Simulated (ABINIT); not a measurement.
# Quasiparticle gap of TiO2 (Pnma) in ABINIT, part 3 of 3

Wanted: ground state, empty states, screening and self-energy for TiO2 (Pnma).

ABINIT 10.8.3; LDA and many-body steps on it, plane waves. Known limits of the many-body steps: not at the basis limit; coarse k mesh.

So far. Step 3 (Bands along the symmetry lines): The gap is 2.881 eV, −0.038 eV from the run before at this level. Step 4 (Empty states on the mesh, 2×4×1 mesh, 458 bands): On this mesh the gap is 2.920 eV.

### Step 5. Screening, 2×4×1 mesh, 418 bands, screening to 149.7 eV

The RPA dielectric matrix is built and inverted for each q.

This step: RPA screening on LDA, plane waves, norm-conserving pseudopotentials.

Contents of run.abi:

```
acell 3*1.0 Angstrom
rprim 
  5.986834770000 0.000000000000 0.000000000000
  0.000000000000 3.772993030000 0.000000000000
  0.000000000000 0.000000000000 9.073150710000
ntypat 2
znucl 22 8
natom 12
typat 1 1 1 1 2 2 2 2 2 2 2 2
xred 
  0.487873190000 0.250000000000 0.864147280000
  0.512126810000 0.750000000000 0.135852720000
  0.987873190000 0.250000000000 0.635852720000
  0.012126810000 0.750000000000 0.364147280000
  0.462318310000 0.750000000000 0.918317800000
  0.736100800000 0.250000000000 0.754532560000
  0.263899200000 0.750000000000 0.245467440000
  0.537681690000 0.250000000000 0.081682200000
  0.962318310000 0.750000000000 0.581682200000
  0.236100800000 0.250000000000 0.745467440000
  0.763899200000 0.750000000000 0.254532560000
  0.037681690000 0.250000000000 0.418317800000
pp_dirpath "pseudos"
pseudos "Ti.upf, O.upf"
ecut 38
ngkpt 2 4 1
nshiftk 1
shiftk 0 0 0
kptopt 1
chksymbreak 0
istwfk *1
occopt 1
irdwfk 1
optdriver 3
nband 418
ecuteps 5.5
inclvkb 2
awtr 1
symchi 1
indata_prefix "in"
outdata_prefix "out"
tmpdata_prefix "tmp"
```

Launch:

```sh
> OMP_NUM_THREADS=1 mpirun -n 8 abinit run.abi > log
```

Numbers of over 12 decimals in the logs are rounded to 6 here.

What it wrote:

```text
.Version 10.8.3 of ABINIT. v10.8.2 released Aug 2026.

 Symmetries : space group Pn m a (# 62); Bravais oP (primitive ortho.)
[... echo of the input left out ...]
== DATASET  1 ==================================================================
-   mpi_nproc: 8, omp_nthreads: 1 (-1 if OMP is not activated)

--- !DatasetInfo
iteration_state: {dtset: 1, }
dimensions: {natom: 12, nkpt: 6, mband: 418, nsppol: 1, nspinor: 1, nspden: 1, mpw: 15496, }
cutoff_energies: {ecut:  38.0, pawecutdg:  -1.0, }
electrons: {nelect:   9.60000000E+01, charge:   0.00000000E+00, occopt:   1.00000000E+00, tsmear:   1.00000000E-02, }

 SCREENING: Calculation of the susceptibility and dielectric matrices

 Based on a program developped by R.W. Godby, V. Olevano, G. Onida, and L. Reining.
 Incorporated in ABINIT by V. Olevano, G.-M. Rignanese, and M. Torrent.
.Using double precision arithmetic ; gwpc =  8

[... cell and pseudopotentials left out ...]
--------------------------------------------------------------------------------

 ==== K-mesh for the wavefunctions ====
 Number of points in the irreducible wedge :     6
[... list of points left out ...]
 Together with  8 symmetry operations and time-reversal symmetry
 yields     8 points in the full Brillouin Zone.

 ==== Q-mesh for the screening function ====
 Number of points in the irreducible wedge :     6
[... list of points left out ...]
 Together with  8 symmetry operations and time-reversal symmetry
 yields     8 points in the full Brillouin Zone.

 setmesh: FFT mesh size selected  =    48x   30x   72
          total number of points  =       103680

 vcoul_init : cutoff-mode = AUXILIARY_FUNCTION
 q-points for optical limit:   1
     1)      0.000010    0.000020    0.000030

- screening: taking advantage of time-reversal symmetry
- Maximum band index for partially occupied states nbvw = 48
- Remaining bands to be divided among processors   nbcw = 370
- Number of bands treated by each node ~46

 Number of electrons calculated from density =   96.0000; Expected =   96.0000
 average of density, n =  0.069412
 r_s =    1.5095
 omega_plasma =   25.4140 [eV]

 calculating chi0 at frequencies [eV] :
  1    0.000000E+00    0.000000E+00
  2    0.000000E+00    2.541395E+01

--------------------------------------------------------------------------------
  q-point number  1        q = ( 0.000000, 0.000000, 0.000000) [r.l.u.]
--------------------------------------------------------------------------------
[... chi0 elements left out ...]
 For q-point:  0.000010 0.000020 0.000030
  dielectric constant =   4.2650
  dielectric constant without local fields =   4.5845

  Average fulfillment of the sum rule on Im[epsilon] for q-point    1 :     68.09  [%]
[... wings left out ...]
  q-point number  2        q = ( 0.500000, 0.000000, 0.000000) [r.l.u.]
--------------------------------------------------------------------------------
[... chi0 elements left out ...]
  Average fulfillment of the sum rule on Im[epsilon] for q-point    2 :     70.95  [%]

 [... 4 further q-points ...]
```

Run time: 7.8 min. Hardware: 8 MPI ranks of Arm Neoverse V2, shared host; peak memory 11 GiB; 63 min of CPU time.

Numbers from this step:

```yaml
eps_infinity_with_local_fields_on_this_mesh_along_the_program_s_q_direction: 4.265
the_same_without_local_fields: 4.585
plasma_frequency: 25.41 eV
plane_waves_in_the_screening_matrix: 859
```

Local fields lower ε∞ by 7 %. On a Γ-centred mesh this coarse the value itself is usually too large, while a short band sum pulls it down.

### Step 6. Self-energy, 2×4×1 mesh, 418 bands, screening to 149.7 eV

The self-energy is evaluated for the states that the input lists, and the levels follow from it, in one-shot runs by the linearised quasiparticle equation.

This step: G0W0 on LDA, plane waves, norm-conserving pseudopotentials.

run.abi, as its differences from that of step 5:

```diff
@@ -33,8 +33,23 @@
 irdwfk 1
-optdriver 3
+optdriver 4
 nband 418
+gwcalctyp 0
+ecutsigx 38
+symsigma 1
+nkptgw 5
+kptgw 
+  0.0000000000 0.2500000000 0.0000000000
+  0.0000000000 0.0000000000 0.0000000000
+  0.5000000000 0.0000000000 0.0000000000
+  0.0000000000 0.5000000000 0.0000000000
+  0.5000000000 0.5000000000 0.0000000000
+bdgw 
+  47 50
+  47 50
+  47 50
+  47 50
+  45 52
 ecuteps 5.5
-inclvkb 2
-awtr 1
-symchi 1
+irdscr 1
+ppmodel 1
 indata_prefix "in"
```

What it wrote:

```text
.Version 10.8.3 of ABINIT. v10.8.2 released Aug 2026.

 Symmetries : space group Pn m a (# 62); Bravais oP (primitive ortho.)
[... echo of the input left out ...]
== DATASET  1 ==================================================================
-   mpi_nproc: 8, omp_nthreads: 1 (-1 if OMP is not activated)

--- !DatasetInfo
iteration_state: {dtset: 1, }
dimensions: {natom: 12, nkpt: 6, mband: 418, nsppol: 1, nspinor: 1, nspden: 1, mpw: 15496, }
cutoff_energies: {ecut:  38.0, pawecutdg:  -1.0, }
electrons: {nelect:   9.60000000E+01, charge:   0.00000000E+00, occopt:   1.00000000E+00, tsmear:   1.00000000E-02, }

 SIGMA: Calculation of the GW corrections

 Based on a program developped by R.W. Godby, V. Olevano, G. Onida, and L. Reining.
 Incorporated in ABINIT by V. Olevano, G.-M. Rignanese, and M. Torrent.
.Using double precision arithmetic ; gwpc =  8

[... cell and pseudopotentials left out ...]
--------------------------------------------------------------------------------

 ==== K-mesh for the wavefunctions ====
 Number of points in the irreducible wedge :     6
[... list of points left out ...]
 Together with  8 symmetry operations and time-reversal symmetry
 yields     8 points in the full Brillouin Zone.

 ==== Q-mesh for screening function ====
 Number of points in the irreducible wedge :     6
[... list of points left out ...]
 Together with  8 symmetry operations and time-reversal symmetry
 yields     8 points in the full Brillouin Zone.

 vcoul_init : cutoff-mode = AUXILIARY_FUNCTION
 q-points for optical limit:   1
     1)      0.000010    0.000020    0.000030
 setmesh: FFT mesh size selected  =    64x   40x   96
          total number of points  =       245760

 Number of electrons calculated from density =   96.0000; Expected =   96.0000
 average of density, n =  0.069412
 r_s =    1.5095
 omega_plasma =   25.4140 [eV]

 === KS Band Gaps ===
  >>>> For spin  1
   Minimum direct gap =   3.1145 [eV], located at k-point      :   0.0000  0.0000  0.0000
   Fundamental gap    =   2.9194 [eV], Top of valence bands at :   0.0000  0.2500  0.0000
                                       Bottom of conduction at :   0.0000  0.0000  0.0000
 SIGMA fundamental parameters:
 PLASMON POLE MODEL  1
 number of plane-waves for SigmaX                15455
 number of plane-waves for SigmaC and W            859
 number of plane-waves for wavefunctions         15455
 number of bands                                   418
 number of independent spin polarizations            1
 number of spinorial components                      1
 number of k-points in IBZ                           6
 number of q-points in IBZ                           6
 number of symmetry operations                       8
 number of k-points in BZ                            8
 number of q-points in BZ                            8
 number of frequencies for dSigma/dE                 9
 frequency step for dSigma/dE [eV]                0.25
 number of omega for Sigma on real axis              0
 max omega for Sigma on real axis  [eV]           0.00
 zcut for avoiding poles [eV]                     0.10

 EPSILON^-1 parameters (SCR file):
 dimension of the eps^-1 matrix on file            859
 dimension of the eps^-1 matrix used               859
 number of plane-waves for wavefunctions         15455
 number of bands                                   418
 number of q-points in IBZ                           6
 number of frequencies                               2
 number of real frequencies                          1
 number of imag frequencies                          1

 matrix elements of self-energy operator (all in [eV])

 Perturbative Calculation

--- !SelfEnergy_ee
iteration_state: {dtset: 1, }
kpoint     : [   0.000,    0.250,    0.000, ]
spin       : 1
KS_gap     :    3.266
QP_gap     :    5.342
Delta_QP_KS:    2.076
data: !SigmaeeData |
     Band     E0 <VxcDFT>   SigX SigC(E0)      Z dSigC/dE  Sig(E)    E-E0       E
       47  -0.485 -19.509 -24.407   4.505   0.752  -0.329 -19.804  -0.296  -0.781
       48  -0.184 -19.393 -24.386   4.621   0.747  -0.338 -19.671  -0.279  -0.462
       49   3.082 -19.624 -12.068  -5.210   0.767  -0.304 -17.826   1.798   4.880
       50   3.236 -20.176 -12.301  -5.447   0.759  -0.317 -18.333   1.844   5.080

--- !SelfEnergy_ee
iteration_state: {dtset: 1, }
kpoint     : [   0.000,    0.000,    0.000, ]
spin       : 1
KS_gap     :    3.114
QP_gap     :    5.267
Delta_QP_KS:    2.152
data: !SigmaeeData |
     Band     E0 <VxcDFT>   SigX SigC(E0)      Z dSigC/dE  Sig(E)    E-E0       E
       47  -0.389 -19.230 -24.173   4.534   0.749  -0.335 -19.537  -0.307  -0.697
       48  -0.379 -19.215 -24.292   4.608   0.749  -0.335 -19.566  -0.351  -0.730
       49   2.735 -19.711 -12.035  -5.325   0.766  -0.305 -17.910   1.801   4.537
       50   2.844 -20.018 -11.988  -5.590   0.763  -0.311 -18.157   1.862   4.706

--- !SelfEnergy_ee
iteration_state: {dtset: 1, }
kpoint     : [   0.500,    0.000,    0.000, ]
spin       : 1
KS_gap     :    3.812
QP_gap     :    5.942
Delta_QP_KS:    2.131
data: !SigmaeeData |
     Band     E0 <VxcDFT>   SigX SigC(E0)      Z dSigC/dE  Sig(E)    E-E0       E
       47  -0.558 -18.876 -23.995   4.689   0.747  -0.339 -19.197  -0.321  -0.879
       48  -0.558 -18.876 -23.995   4.689   0.747  -0.339 -19.197  -0.321  -0.879
[...]
--- !SelfEnergy_ee
iteration_state: {dtset: 1, }
kpoint     : [   0.000,    0.500,    0.000, ]
spin       : 1
KS_gap     :    3.595
QP_gap     :    5.708
Delta_QP_KS:    2.113
data: !SigmaeeData |
     Band     E0 <VxcDFT>   SigX SigC(E0)      Z dSigC/dE  Sig(E)    E-E0       E
[...]
--- !SelfEnergy_ee
iteration_state: {dtset: 1, }
kpoint     : [   0.500,    0.500,    0.000, ]
spin       : 1
KS_gap     :    4.093
QP_gap     :    6.237
Delta_QP_KS:    2.144
data: !SigmaeeData |
     Band     E0 <VxcDFT>   SigX SigC(E0)      Z dSigC/dE  Sig(E)    E-E0       E
[...]
48  -0.574 -18.994 -23.802   4.421   0.749  -0.334 -19.284  -0.290  -0.864
       49   3.519 -20.620 -12.651  -5.506   0.753  -0.328 -18.766   1.854   5.373
       50   3.519 -20.620 -12.651  -5.506   0.753  -0.328 -18.766   1.854   5.373
       51   3.519 -20.620 -12.651  -5.506   0.753  -0.328 -18.766   1.854   5.373
       52   3.519 -20.620 -12.651  -5.506   0.753  -0.328 -18.766   1.854   5.373

== END DATASET(S) ==============================================================
================================================================================

 -outvars: echo values of variables after computation  --------
           etotal      0.0000000000E+00
            nband         418
             nkpt           6
          spgroup          62
 [... the other variables as echoed above ...]

 Calculation completed.
```

Run time: 3.9 min. Hardware: 8 MPI ranks; peak memory 8 GiB.

Numbers from this step:

```
G0W0 gap on the mesh                         : 4.999 eV
starting gap on the mesh                     : 2.920 eV
k of the valence top                         : 0, 0.25, 0
k of the conduction bottom                   : 0, 0, 0
Z at the valence top                         : 0.747
Z at the conduction bottom                   : 0.766
least direct G0W0 gap on the computed points : 5.234 eV
```

The gap on the mesh goes from 2.92 eV to 5.00 eV, a correction of +2.08 eV.

Limits: finite bands, cutoff and mesh; coarse k mesh. v1 is the top filled band, c1 the lowest empty one. Levels before and after the correction, in eV, zero at the valence-band top of each column:

```
           conduction bottom  valence top
Kohn-Sham               2.92         0.00
     G0W0               5.00         0.00
```

```
                   level  energy (eV)
Kohn-Sham  (0 0.25 0) v2       -0.301
Kohn-Sham  (0 0.25 0) v1        0.000
Kohn-Sham  (0 0.25 0) c1        3.266
Kohn-Sham  (0 0.25 0) c2        3.420
Kohn-Sham           Γ v2       -0.205
Kohn-Sham           Γ v1       -0.195
Kohn-Sham           Γ c1        2.920
Kohn-Sham           Γ c2        3.028
     G0W0  (0 0.25 0) v2       -0.319
     G0W0  (0 0.25 0) v1        0.000
     G0W0  (0 0.25 0) c1        5.342
     G0W0  (0 0.25 0) c2        5.542
     G0W0           Γ v2       -0.235
     G0W0           Γ v1       -0.268
     G0W0           Γ c1        4.999
     G0W0           Γ c2        5.168
```

### Step 7. Where the time went

Times are wall times on the hardware named with each run, good to a factor of about two.

```
                          step     time  share  memory (GiB)
                  ground state  3.1 min   13 %           1.2
bands along the symmetry lines  2.9 min   12 %           1.4
      empty states on the mesh  7.1 min   28 %           1.4
                     screening  7.8 min   32 %            11
                   self-energy  3.9 min   16 %           8.0
```

### Step 8. Results

| Property | Result |
| --- | --- |
| LDA gap | 2.88 eV, indirect |
| G0W0 gap on the mesh | 5.00 eV |
| G0W0 gap over the zone (rigid shift) | 4.96 eV |
| GW settings | 2×4×1 mesh, 418 bands, screening to 149.7 eV, Godby-Needs plasmon pole |
| known limits | not at the basis limit; coarse k mesh |

**Reading.** G0W0 moves the gap on the mesh from 2.92 eV to 5.00 eV (+2.08 eV), with Z of 0.75 and 0.77 at the edges. The mesh misses the band edges by 0.04 eV in all; a rigid shift gives 4.96 eV for the zone. Local fields lower the RPA ε∞ on this mesh from 4.58 to 4.26; a Γ-centred mesh this coarse tends to raise both, most where the direct gap is narrow, while a short band sum lowers them. Bands and cutoff are finite, so the gap is not at the basis limit. The miss can reach some tenths of an eV and take either sign; the mesh is an error of its own. The 2×4×1 mesh is coarse for this cell, which bears on the long-range parts of exchange and screening.

[Paths, hosts, dates, memory and timing lines, banners, echoed tables and standing remarks are left out of the program output.]

[Logs are printed without paths, hosts, clocks, repeated set-up lines and the standing remarks that a program may print on its own settings, such as how far it seeks lower states.]

[Runs of the session that timed out or met a known fault of the program may be left out.]

[Hosts, paths, dates, database ids (printed as entryN), source tags and the programs' standing remarks are cut or masked in the printed files.]

[G0W0 gaps are taken among the corrected bands and points alone; a level outside them can change the order at an edge.]

[Where the unnamed code stands beside ABINIT at settings called matched, ABINIT's density can come from a denser mesh and the files from another edition; pairs whose starting gaps differed by over 0.03 eV were left out, so agreement reads better than it is.]
